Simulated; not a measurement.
# V_B (−2) in a 36-atom cell of BP (F-43m)

How does the lattice of BP (F-43m) respond to V_B at charge −2, and which states lie at the filling edge? The model is a cell of 36 host atoms with 1 B taken out.

Method: plane-wave PAW DFT, r2SCAN; relaxation and single points of a defect supercell at fixed charge in a uniform background.

### 1. Set-up

The cell holds 35 atoms: 17 B and 18 P. Its edges and angles: a = 6.415 Å, b = 9.623 Å, c = 9.623 Å, α = 60.0°, β = 60.0°, γ = 60.0°. It derives from BP (space group F-43m). Nearest the centre at fractional (0.500, 0.333, 0.667): P4 at 1.96 Å, P22 at 1.96 Å, P6 at 1.96 Å, P10 at 1.96 Å, B9 at 3.21 Å, B11 at 3.21 Å, B32 at 3.21 Å, B5 at 3.21 Å. The cell carries charge −2.

Coordinates:

```xyz
35
Lattice="0.0000 4.5364 4.5364 6.8046 0.0000 6.8046 6.8046 6.8046 0.0000" Properties=species:S:1:pos:R:3 pbc="T T T"
B     0.0000    0.0000    0.0000
P     3.4023    3.4023    3.4023
B     2.2682    2.2682    0.0000
P     5.6705    5.6705    3.4023
B     4.5364    4.5364    0.0000
P     7.9386    7.9386    3.4023
B     2.2682    0.0000    2.2682
P     5.6705    3.4023    5.6705
B     4.5364    2.2682    2.2682
P     7.9386    5.6705    5.6705
B     6.8046    4.5364    2.2682
P    10.2068    7.9386    5.6705
B     4.5364    0.0000    4.5364
P     7.9386    3.4023    7.9386
B     6.8046    2.2682    4.5364
P    10.2068    5.6705    7.9386
B     9.0727    4.5364    4.5364
P    12.4750    7.9386    7.9386
B     0.0000    2.2682    2.2682
P     3.4023    5.6705    5.6705
B     2.2682    4.5364    2.2682
P     5.6705    7.9386    5.6705
B     4.5364    6.8046    2.2682
P     7.9386   10.2068    5.6705
B     2.2682    2.2682    4.5364
P     5.6705    5.6705    7.9386
B     4.5364    4.5364    4.5364
P     7.9386    7.9386    7.9386
P    10.2068   10.2068    7.9386
B     4.5364    2.2682    6.8046
P     7.9386    5.6705   10.2068
B     6.8046    4.5364    6.8046
P    10.2068    7.9386   10.2068
B     9.0727    6.8046    6.8046
P    12.4750   10.2068   10.2068
```

The host's dielectric constants go in as inputs: 9.31 for the electrons alone, 9.42 with the ions, computed on the host (DFPT, PBEsol, on the r2SCAN cell), and a cell off the functional's own equilibrium shifts the ionic part.

The cell's shortest repeat is 6.4 Å.

The run is spin-polarised, with the moment locked to 3 μB.

### 2. Geometry, r2SCAN

Each atom starts 0.05 Å or so off its site in a random direction: a symmetric start keeps its symmetry, and would miss off-centre moves and Jahn–Teller distortions. Forces are taken at one point at (¼, ¼, ¼). The cell holds 2 electrons more than the neutral one, with a uniform background that keeps it neutral on the whole. The moment is locked at 3 μB to get this spin state; other moments, where tried, are runs of their own.

File qm2_M3.relax/input.yaml:

```yaml
crystal:
  lattice:
    - [0.0, 2.26818541, 2.26818541]
    - [2.26818541, 0.0, 2.26818541]
    - [2.26818541, 2.26818541, 0.0]
  atoms:
    - { symbol: B, position: [0.0, 0.0, 0.0] }
    - { symbol: P, position: [0.75, 0.75, 0.75] }
  supercell: [2, 3, 3]
  defects: [{ vacancy: 28 }]
total_charge: -2
basis:
  ecutwfc: 500
  xc_grid: 2
hamiltonian:
  xc: r2scan
  pseudopotentials: { kind: paw, paw: { folder: soft_1 } }
kpoints:
  mp_grid: { grid: [1, 1, 1], shift: [0.25, 0.25, 0.25] }
magnetization:
  spin_polarized: true
  initial_magnetization: 3
  spin_locking: { lock_magnetization: hard }
scf:
  occupations: { method: fixed }
  max_iter: 60
output:
  forces: true
  charged_corrections: { epsilon: 9.31, static_epsilon: 9.42 }
relax:
  f_tol: 0.02
  max_steps: 80
  random_displacement: { amplitude: 0.05, seed: 4731 }
checkpoint:
  write: "../qm2_M3.relax.run"
  compress: false
  write_wavefunctions: true
  write_every: 100000
```

Command:

```bash
dft run input.yaml --threads 8 --pin off --max-ram 15073MiB --backend cpu --events-out ev --progress --plain --runs-dir out
```

Numbers of over 12 decimals in the logs are rounded to 6 here.

The program printed:

```text
[... repeated set-up lines and file paths are left out, and long positions are rounded to six places ...]
Warning: This run holds its total moment fixed (magnetization.spin_locking.lock_magnetization: hard) and mixes its density by anderson or broyden (scf.mixing.algorithm, typed or taken by auto). [...]
Engine: dft, x86_64-unknown-linux-gnu
Pseudopotentials: kind: paw
Pseudopotential: B, paw, valence charge 3, recommended cutoff 500 eV (meta_gga), soft_1/B.paw
Pseudopotential: P, paw, valence charge 5, recommended cutoff 500 eV (meta_gga), soft_1/P.paw
Functional definition: r2SCAN
  parameter k0 = 0.174
  parameter k1 = 0.065
  parameter a1 = 4.9479
  exchange = r2scan_x(k0 = k0, k1 = k1, a1 = a1)
  correlation = r2scan_c
Crystal: 35 atoms, lattice volume = 420.086 Å³
Basis set: ecut = 500 eV, 10687 PW (Γ), exchange–correlation on 96×144×144 points (8 copies of the dense FFT grid, shifted against one another)
Bands: 108, of which v1, the nominal top of the filled ones, is band 72 counted from 1 (71 counted from 0)
Symmetry: 1 space group operations
k-points: 1
Non-local potential: B, projectors of the file, l = 0: 2, l = 1: 2, l = 2: 1
Non-local potential: P, projectors of the file, l = 0: 2, l = 1: 2, l = 2: 1
PAW form: soft (Blöchl's): semilocal exchange-correlation on the pseudo side does not see the compensation charge
PAW frozen core: B, regenerated for the run's functional (the file was generated under x = pbe(κ = 0.804, μ = 0.219515), c = pbe(β = 0.066725))
PAW frozen core: P, regenerated for the run's functional (the file was generated under x = pbe(κ = 0.804, μ = 0.219515), c = pbe(β = 0.066725))
PAW one-centre angular grid: B, 302 points (default); XC on 223 of its mesh's 2233 points in the sphere
PAW one-centre angular grid: P, 302 points (default); XC on 160 Gauss nodes
Initial density: superposition of atomic densities (chi_scale 0.1, normalization cell)
Starting moments: Σ|m| = 3 μB on 35 of 35 sites
Initial wavefunctions: pseudopotential atomic-orbital guess
Functional: x = r2scan, c = r2scan; τ floored in thin density (d = 2e-4 eV/Å³)
SCF iter   1: F=—  HF=-16322.598359 eV  |F-HF|=—  |Δ(HF+E_count)|=         —  Δρ=4.15e-2 (↑4.04e-2 ↓4.15e-2)  dr2=3.00e1  dr2_τ=9.43e-1  dr2_m=1.24e-1  M=3.000 μB ∫|m|=3.001 μB  β_m=1.20  ethr=3.10e-3  ⟨swp⟩=6.0  Hψ=803  notcnv=0  defer=64
preconditioner: auto → Resta (q_TF=auto, 2.280 Å⁻¹)  ε∞=4.6  [insulator: Δε(μ)=0.124 eV  Ē_g=11.498 eV  n_scr=82 (ndim 8)  ℏωp=21.7 eV  f_vac=0.000  ε∞_Penn≈4.6]
spin=Collinear: Resta preconditioning applied to the charge; magnetization (m = ρ↑ − ρ↓) channel mixes plain (no charge-response kernel on spin).
SCF iter   2: F=—  HF=-16319.234625 eV  |F-HF|=—  |Δ(HF+E_count)|=    3.36e0  Δρ=2.81e-2 (↑2.79e-2 ↓2.81e-2)  dr2=1.33e1  dr2_τ=2.86e-2  dr2_m=2.88e-3  M=3.000 μB ∫|m|=3.073 μB  β_m=1.20  ethr=3.10e-3  ⟨swp⟩=2.5  Hψ=354  notcnv=0  defer=68  κ⁻¹=1.0e0(r=1)
SCF iter   3: F=—  HF=-16317.210855 eV  |F-HF|=—  |Δ(HF+E_count)|=    2.02e0  Δρ=1.05e-2 (↑1.02e-2 ↓1.05e-2)  dr2=1.60e0  dr2_τ=6.70e-3  dr2_m=2.84e-3  M=3.000 μB ∫|m|=3.151 μB  β_m=1.20  ethr=3.10e-3  ⟨swp⟩=2.0  Hψ=306  notcnv=0  defer=68  κ⁻¹=7.2e-2(r=2)
SCF iter   4: F=—  HF=-16317.167146 eV  |F-HF|=—  |Δ(HF+E_count)|=   4.37e-2  Δρ=5.16e-3 (↑5.09e-3 ↓5.16e-3)  dr2=4.53e-1  dr2_τ=1.41e-3  dr2_m=3.77e-4  M=3.000 μB ∫|m|=3.120 μB  β_m=1.20  ethr=1.12e-3  ⟨swp⟩=3.0  Hψ=306  notcnv=0  defer=68  κ⁻¹=7.4e-3(r=3)
SCF iter   5: F=—  HF=-16317.144278 eV  |F-HF|=—  |Δ(HF+E_count)|=   2.29e-2  Δρ=1.36e-3 (↑1.03e-3 ↓1.36e-3)  dr2=1.90e-2  dr2_τ=2.69e-4  dr2_m=1.98e-3  M=3.000 μB ∫|m|=3.088 μB  β_m=1.20  ethr=3.17e-4  ⟨swp⟩=3.0  Hψ=289  notcnv=0  defer=69  κ⁻¹=5.3e-4(r=4)
SCF iter   6: F=—  HF=-16317.153486 eV  |F-HF|=—  |Δ(HF+E_count)|=   9.21e-3  Δρ=1.37e-3 (↑7.40e-4 ↓1.37e-3)  dr2=2.44e-2  dr2_τ=1.56e-4  dr2_m=1.11e-3  M=3.000 μB ∫|m|=3.101 μB  β_m=1.20  ethr=1.33e-5  ⟨swp⟩=3.0  Hψ=358  notcnv=0  defer=69  κ⁻¹=2.0e-4(r=5)
SCF iter   7: F=—  HF=-16317.153696 eV  |F-HF|=—  |Δ(HF+E_count)|=   2.10e-4  Δρ=1.36e-3 (↑7.33e-4 ↓1.36e-3)  dr2=2.44e-2  dr2_τ=1.51e-4  dr2_m=1.07e-3  M=3.000 μB ∫|m|=3.101 μB  β_m=1.20  ethr=1.33e-5  ⟨swp⟩=1.0  Hψ=156  notcnv=0  defer=69  κ⁻¹=2.0e-7(r=6)
SCF iter   8: F=—  HF=-16317.152836 eV  |F-HF|=—  |Δ(HF+E_count)|=   8.61e-4  Δρ=5.83e-4 (↑5.75e-4 ↓5.83e-4)  dr2=4.09e-3  dr2_τ=5.86e-5  dr2_m=3.00e-4  M=3.000 μB ∫|m|=3.098 μB  β_m=1.20  ethr=1.33e-5  ⟨swp⟩=4.0  Hψ=303  notcnv=0  defer=69  κ⁻¹=1.3e-7(r=7)
SCF iter   9: F=—  HF=-16317.155935 eV  |F-HF|=—  |Δ(HF+E_count)|=   3.10e-3  Δρ=2.91e-4 (↑2.91e-4 ↓2.91e-4)  dr2=9.00e-4  dr2_τ=1.84e-5  dr2_m=1.46e-5  M=3.000 μB ∫|m|=3.110 μB  β_m=1.20  ethr=2.86e-6  ⟨swp⟩=3.0  Hψ=340  notcnv=0  defer=69  κ⁻¹=1.3e-7(r=8)
SCF iter  10: F=—  HF=-16317.156155 eV  |F-HF|=—  |Δ(HF+E_count)|=   2.19e-4  Δρ=1.86e-4 (↑1.86e-4 ↓1.67e-4)  dr2=2.85e-4  dr2_τ=6.19e-6  dr2_m=5.91e-6  M=3.000 μB ∫|m|=3.112 μB  β_m=1.20  ethr=6.29e-7  ⟨swp⟩=2.0  Hψ=275  notcnv=0  defer=69  κ⁻¹=1.8e-7(r=8)
SCF iter  11: F=—  HF=-16317.156307 eV  |F-HF|=—  |Δ(HF+E_count)|=   1.52e-4  Δρ=1.17e-4 (↑6.45e-5 ↓1.17e-4)  dr2=1.61e-4  dr2_τ=1.10e-6  dr2_m=9.29e-6  M=3.000 μB ∫|m|=3.110 μB  β_m=1.20  ethr=1.99e-7  ⟨swp⟩=2.0  Hψ=287  notcnv=0  defer=69  κ⁻¹=1.7e-6(r=8)
SCF iter  12: F=—  HF=-16317.156334 eV  |F-HF|=—  |Δ(HF+E_count)|=   2.68e-5  Δρ=9.24e-5 (↑3.64e-5 ↓9.24e-5)  dr2=1.03e-4  dr2_τ=4.92e-7  dr2_m=7.06e-6  M=3.000 μB ∫|m|=3.109 μB  β_m=1.20  ethr=1.12e-7  ⟨swp⟩=2.0  Hψ=244  notcnv=0  defer=69  κ⁻¹=3.2e-6(r=8)
SCF iter  13: F=—  HF=-16317.156341 eV  |F-HF|=—  |Δ(HF+E_count)|=   7.72e-6  Δρ=4.43e-5 (↑1.93e-5 ↓4.43e-5)  dr2=2.40e-5  dr2_τ=1.25e-7  dr2_m=1.67e-6  M=3.000 μB ∫|m|=3.109 μB  β_m=1.20  ethr=7.23e-8  ⟨swp⟩=2.5  Hψ=291  notcnv=0  defer=69  κ⁻¹=6.7e-5(r=8)
SCF iter  14: F=—  HF=-16317.156344 eV  |F-HF|=—  |Δ(HF+E_count)|=   2.47e-6  Δρ=1.21e-5 (↑1.09e-5 ↓1.21e-5)  dr2=1.93e-6  dr2_τ=1.67e-8  dr2_m=1.43e-7  M=3.000 μB ∫|m|=3.109 μB  β_m=1.20  ethr=6.99e-9  ⟨swp⟩=5.5  Hψ=695  notcnv=0  κ⁻¹=5.2e-5(r=8)
SCF iter  15: F=-16317.156344 eV  HF=-16317.156345 eV  |F-HF|=2.70e-7  |Δ(HF+E_count)|=   8.17e-7  Δρ=9.11e-6 (↑5.44e-6 ↓9.11e-6)  dr2=9.20e-7  dr2_τ=5.13e-9  dr2_m=4.79e-8  M=3.000 μB ∫|m|=3.109 μB  ethr=1.35e-9  ⟨swp⟩=4.5  Hψ=537  notcnv=0
SCF 1 converged in 15 iterations: F = -16317.156344 eV  dr2 = 9.20e-7
  greatest PAW one-centre occupation: 0.798 electrons in one spin orbital (limit 2), on the P atom at site 3 (counted from 0), in its partial waves of l = 0
[...]
iter 1 solved again at ethr=1.17e-11 eV; its pass at ethr=3.10e-3 eV (dr2=1.67e-8 eV) is discarded
SCF iter   1: F=—  HF=-16318.353158 eV  |F-HF|=—  |Δ(HF+E_count)|=         —  Δρ=1.14e-6 (↑1.12e-6 ↓1.14e-6)  dr2=1.67e-8  dr2_τ=1.20e-10  dr2_m=5.52e-10  M=3.000 μB ∫|m|=3.107 μB  β_m=1.20  ethr=1.17e-11  ⟨swp⟩=1.0  Hψ=606  notcnv=0
SCF iter   2: F=-16318.353158 eV  HF=-16318.353158 eV  |F-HF|=7.81e-9  |Δ(HF+E_count)|=   8.42e-9  Δρ=8.68e-7 (↑8.27e-7 ↓8.68e-7)  dr2=1.04e-8  dr2_τ=4.06e-11  dr2_m=9.61e-11  M=3.000 μB ∫|m|=3.107 μB  ethr=1.17e-11  ⟨swp⟩=4.0  Hψ=483  notcnv=0
SCF 8 converged in 2 iterations: F = -16318.353158 eV  dr2 = 1.04e-8
NSCF: frozen V_eff on 1 k-points
the band table was solved once a step of the walk had ended and its energy, with any forces and stress, was formed, with the checks that follow a solve (898 applications of the Hamiltonian). They found nothing against the state; [...]
SCF converged after 2 iterations
Stability not checked: this state was not tested for a lower state beside it, because the mixer in use, unlike msr1, does not test its closes by its own steps (another_mixer; see scf.mixing.algorithm and scf.lower_state_search)
Magnetization: 3.0000 μB (73.0000 up, 70.0000 down)
Absolute magnetization: 3.1105 μB (∫|ρ↑−ρ↓|, with the PAW one-centre terms)
Spin contamination: 0.0113 ħ² per cell (⟨S²⟩ above its minimum at these occupations)
Per-site moments (μB) at R_I (Å): [(0.00521485, 0.807112), (0.042197, 0.793733), (0.010052, 0.802240), [... 32 left out ...]
Free energy (F): -16318.353158 eV
Harris-Foulkes:  -16318.353158 eV  (|F-HF|=7.81e-9)
Internal energy: -16318.353158 eV  (E = F + TS)
E sigma→0 (E₀):  -16318.353158 eV
Fermi energy:    10.414229 (↑ 10.974298, ↓ 9.333051) eV
--- Per-component energies (eV) ---
  E_band       = 322.547760
  E_kinetic    = 2152.116495
  E_local      = -1143.002139  (includes V_loc(G=0)·N_el)
  E_nonlocal   = 698.361625
  E_hartree    = 327.403350
  E_xc         = -1812.381424
  E_vxc        = -1945.337577  (∫ρ·V_xc dr)
  E_paw        = -11543.296668  (= ΣΔE_a)
  E_vpaw       = -183.100465  (= ΣTr[D̂ρ^β])
  E_aug_tail   = 0.000005  (compensation charges beyond the density's cutoff)
  E_vtau       = 88.703102  (kinetic-family band-sum trace: ∫τ·v_τ [+ j·A + Jᵃ·Aᵃ] dr)
  E_ewald      = -4995.605724
  E_core_change = -1.948678  (= ΣΔE_core)
  E_smearing   = -0.000000  (= −TS)
  E_closure    = 0.000000  (closes the sum)
  E_deformation_potential = -31.846211  (in the stress; not in F)
  Σ components = -16318.353158   (vs F -16318.353158, Δ=0.00e0)
--- Forces (eV/Å), atoms counted from 1 ---
  atom   1  B     -0.00073758     0.00064013    -0.00474415
  atom   2  P      0.00354986     0.00510597    -0.01289917
  atom   3  B      0.00468858    -0.00180485    -0.00722984
  atom   4  P      0.00569398     0.00436255    -0.00330596
  atom   5  B     -0.00565659     0.00829304    -0.00071272
  atom   6  P     -0.00607850     0.00811747    -0.00288960
  atom   7  B      0.00285928    -0.01048139    -0.00334686
  atom   8  P     -0.00540931     0.00296116     0.00089883
  atom   9  B     -0.00413094     0.00401613     0.00830650
  atom  10  P     -0.00770225    -0.01365361     0.00486733
  atom  11  B      0.00182374     0.00100178    -0.00186210
  atom  12  P     -0.00098289    -0.00467466     0.00676597
  atom  13  B      0.00332197    -0.00572753    -0.00774541
  atom  14  P     -0.00514944     0.00418069    -0.00004160
  atom  15  B      0.00360129    -0.00894978    -0.00755546
  atom  16  P      0.00534856    -0.01010271    -0.00127444
  atom  17  B     -0.00069289    -0.00202205    -0.00382393
  atom  18  P     -0.01100864    -0.00892305    -0.00047237
  atom  19  B      0.00958726     0.00188430    -0.00368368
  atom  20  P     -0.00382954    -0.00047788    -0.00229148
  atom  21  B      0.00155338     0.00435303     0.00280377
  atom  22  P      0.00365972    -0.00624941    -0.01005345
  atom  23  B      0.00796216     0.00878148     0.00882650
  atom  24  P     -0.00330193     0.00166130    -0.00057544
  atom  25  B     -0.00562827    -0.00044410     0.00602756
  atom  26  P     -0.00770242    -0.00022007     0.00857656
  atom  27  B      0.00312157    -0.00114405     0.00783953
  atom  28  P     -0.00455650    -0.00014004     0.00560346
  atom  29  P     -0.00024055     0.00906784     0.00293843
  atom  30  B      0.00865434    -0.00052081    -0.00496976
  atom  31  P     -0.00093027    -0.00334409     0.00181904
  atom  32  B      0.01153303     0.00167644     0.00228272
  atom  33  P     -0.00427956    -0.00364095     0.00059486
  atom  34  B      0.00508611     0.00815886    -0.00116028
  atom  35  P     -0.00510195     0.00649447     0.00954698
  max |Σ_I F_I| component: 2.94e-3 eV/Å
--- Charged-cell corrections in eV (Makov–Payne, q = -2.000 e, ε = 9.420) ---
  F (periodic)     = -16318.353158  (uncorrected; the corrections below are reported, never added to it)
  E_corr1          = +1.144755  (monopole, q²α_M/2εL)
  F Makov-Payne    = -16317.208403  (F + E_corr1; no measured alignment; for a localised charge, not one spread in a band: unchecked)
  no potential alignment in this run, which stands beside a crystal: run the host's input off dft write-host-input, and read the two finished runs by dft place-levels (neither reads a slab, a wire or a sheet, whose cell leaves a vacuum)
--- Band table (eV) ---
  k-point 0 ↑: bands = ["-7.1520", "-5.5678", "-5.3619", "-5.3106", [... 100 left out ...] "14.9228", "14.9792", "15.0671", "15.2281"]
  k-point 0 ↓: bands = ["-7.0483", "-5.4598", "-5.2622", "-5.2284", [... 100 left out ...] "15.0355", "15.1412", "15.1736", "15.3744"]
--- Relaxed structure (7 steps of the walk, 6 accepted, 0 SCFs on fresh bases) ---
  F+E_penalty+E_count = -16318.35315770 eV   max|allowed force component| = 1.360e-2 eV/Å
  atoms:
    - { symbol: B, position: [-0.000180, 0.002053, -0.000496] }
    - { symbol: P, position: [0.378946, 0.249802, 0.247118] }
    - { symbol: B, position: [-0.001641, 0.002147, 0.334383] }
    - { symbol: P, position: [0.389227, 0.247536, 0.579811] }
    - { symbol: B, position: [-0.000509, 0.001811, 0.665897] }
    - { symbol: P, position: [0.376495, 0.254451, 0.915694] }
    - { symbol: B, position: [0.000683, 0.335588, 0.001361] }
    - { symbol: P, position: [0.378033, 0.580455, 0.249816] }
    - { symbol: B, position: [-0.000517, 0.333627, 0.334062] }
    - { symbol: P, position: [0.376564, 0.583354, 0.586747] }
    - { symbol: B, position: [0.002161, 0.334318, 0.666581] }
    - { symbol: P, position: [0.377851, 0.583207, 0.915534] }
    - { symbol: B, position: [-0.000730, 0.668455, 0.000747] }
    - { symbol: P, position: [0.376718, 0.916454, 0.248702] }
    - { symbol: B, position: [-3.519746154345693e-5, 0.667186, 0.334326] }
    - { symbol: P, position: [0.378963, 0.914835, 0.582037] }
    - { symbol: B, position: [0.000657, 0.669070, 0.667893] }
    - { symbol: P, position: [0.377995, 0.917559, 0.912802] }
    - { symbol: B, position: [0.499951, 0.003749, -0.002989] }
    - { symbol: P, position: [0.876235, 0.249651, 0.249242] }
    - { symbol: B, position: [0.498270, 0.001676, 0.333938] }
    - { symbol: P, position: [0.880919, 0.248552, 0.580794] }
    - { symbol: B, position: [0.496768, 0.002661, 0.663977] }
    - { symbol: P, position: [0.878522, 0.251066, 0.915068] }
    - { symbol: B, position: [0.497629, 0.334835, 0.002251] }
    - { symbol: P, position: [0.877698, 0.581772, 0.249100] }
    - { symbol: B, position: [0.496828, 0.331661, 0.334997] }
    - { symbol: P, position: [0.878535, 0.582771, 0.583358] }
    - { symbol: P, position: [0.876937, 0.583377, 0.915620] }
    - { symbol: B, position: [0.498652, 0.668845, 0.001094] }
    - { symbol: P, position: [0.877214, 0.916443, 0.248764] }
    - { symbol: B, position: [0.499928, 0.664733, 0.335995] }
    - { symbol: P, position: [0.876227, 0.916964, 0.581938] }
    - { symbol: B, position: [0.497688, 0.669924, 0.667067] }
    - { symbol: P, position: [0.877682, 0.916767, 0.914071] }
```

Elapsed: 25 s, on 8 threads of Intel Xeon 6975P-C (Granite Rapids), shared host; peak memory 1.2 GiB; 2.8 min of CPU time.

Step by step:

```
step  energy less that of the first step (eV)  largest force component (eV/Å)
   1                                   0.0000                          1.7403
   2                                  -0.8699                          0.8791
   3                                  -1.1722                          0.2134
   4                                  -1.0692                          0.5840
   5                                  -1.1938                          0.0658
   6                                  -1.1960                          0.0359
   7                                  -1.1968                          0.0136
```

Relaxation step 4 was tried and not accepted.

The atoms that moved most (Å, from the sites as typed, ahead of the random displacement, the mean shift of all atoms taken out):

```
atom      dx      dy      dz  length
  P4  -0.042   0.038   0.038   0.068
 B23  -0.001  -0.036  -0.007   0.036
 B27  -0.001  -0.006  -0.036   0.036
 P10   0.022   0.027  -0.003   0.036
  P6   0.023  -0.003   0.027   0.035
 P22  -0.028   0.007   0.007   0.030
  P8  -0.022   0.010  -0.016   0.029
 B19   0.004  -0.023   0.015   0.028
```

Final coordinates:

```xyz
35
Lattice="0.0000 4.5364 4.5364 6.8046 0.0000 6.8046 6.8046 6.8046 0.0000" Properties=species:S:1:pos:R:3 pbc="T T T"
B     0.0106   -0.0042    0.0132
P     3.3813    3.4006    3.4188
B     2.2899    2.2679    0.0072
P     5.6297    5.7110    3.4500
B     4.5435    4.5288    0.0100
P     7.9623    7.9388    3.4394
B     2.2928    0.0124    2.2866
P     5.6496    3.4148    5.6646
B     4.5433    2.2708    2.2678
P     7.9620    5.7008    5.6777
B     6.8107    4.5456    2.2847
P    10.1983    7.9439    5.6825
B     4.5536    0.0018    4.5452
P     7.9284    3.4012    7.9450
B     6.8148    2.2748    4.5397
P    10.1855    5.6796    7.9442
B     9.0974    4.5477    4.5557
P    12.4548    7.9259    7.9583
B     0.0052    2.2476    2.2935
P     3.3947    5.6709    5.6737
B     2.2837    4.5326    2.2717
P     5.6433    7.9482    5.6875
B     4.5362    6.7716    2.2716
P     7.9350   10.2119    5.6937
B     2.2937    2.2727    4.5358
P     5.6537    5.6766    7.9403
B     4.5363    4.5333    4.5106
P     7.9350    7.9548    7.9509
P    10.2000   10.2085    7.9477
B     4.5586    2.2695    6.8133
P     7.9287    5.6721   10.2154
B     6.8095    4.5542    6.7911
P    10.1994    7.9347   10.2144
B     9.0976    6.7968    6.8162
P    12.4580   10.2013   10.2197
```

The largest force component ends at 0.0136 eV/Å, within the tolerance of 0.02 eV/Å. The energy fell by 1.20 eV, counted from the randomly displaced start.

The atoms nearest to the centre after the run:

```
atom  distance (Å)
  P4         1.938
  P6         1.957
 P10         1.965
 P22         1.995
 B19         3.175
 B32         3.186
 B11         3.190
  B5         3.197
  B9         3.203
 B23         3.206
 B27         3.210
  B7         3.212
 B17         3.217
 B25         3.229
 B34         3.234
```

(Continued in part 2 of 2.)

[Logs are printed without paths, hosts, clocks, repeated set-up lines and the standing remarks that a program may print on its own settings, such as how far it seeks lower states.]

[Hosts, paths, dates, database ids (printed as entryN), source tags and the programs' standing remarks are cut or masked in the printed files.]

[A defect's name tells the site on which it was built; relaxed atoms can leave that site.]

[For some hosts the program warned that the k-mesh of the response run may be too coarse for force constants and the static dielectric constant; such warnings are not shown here.]
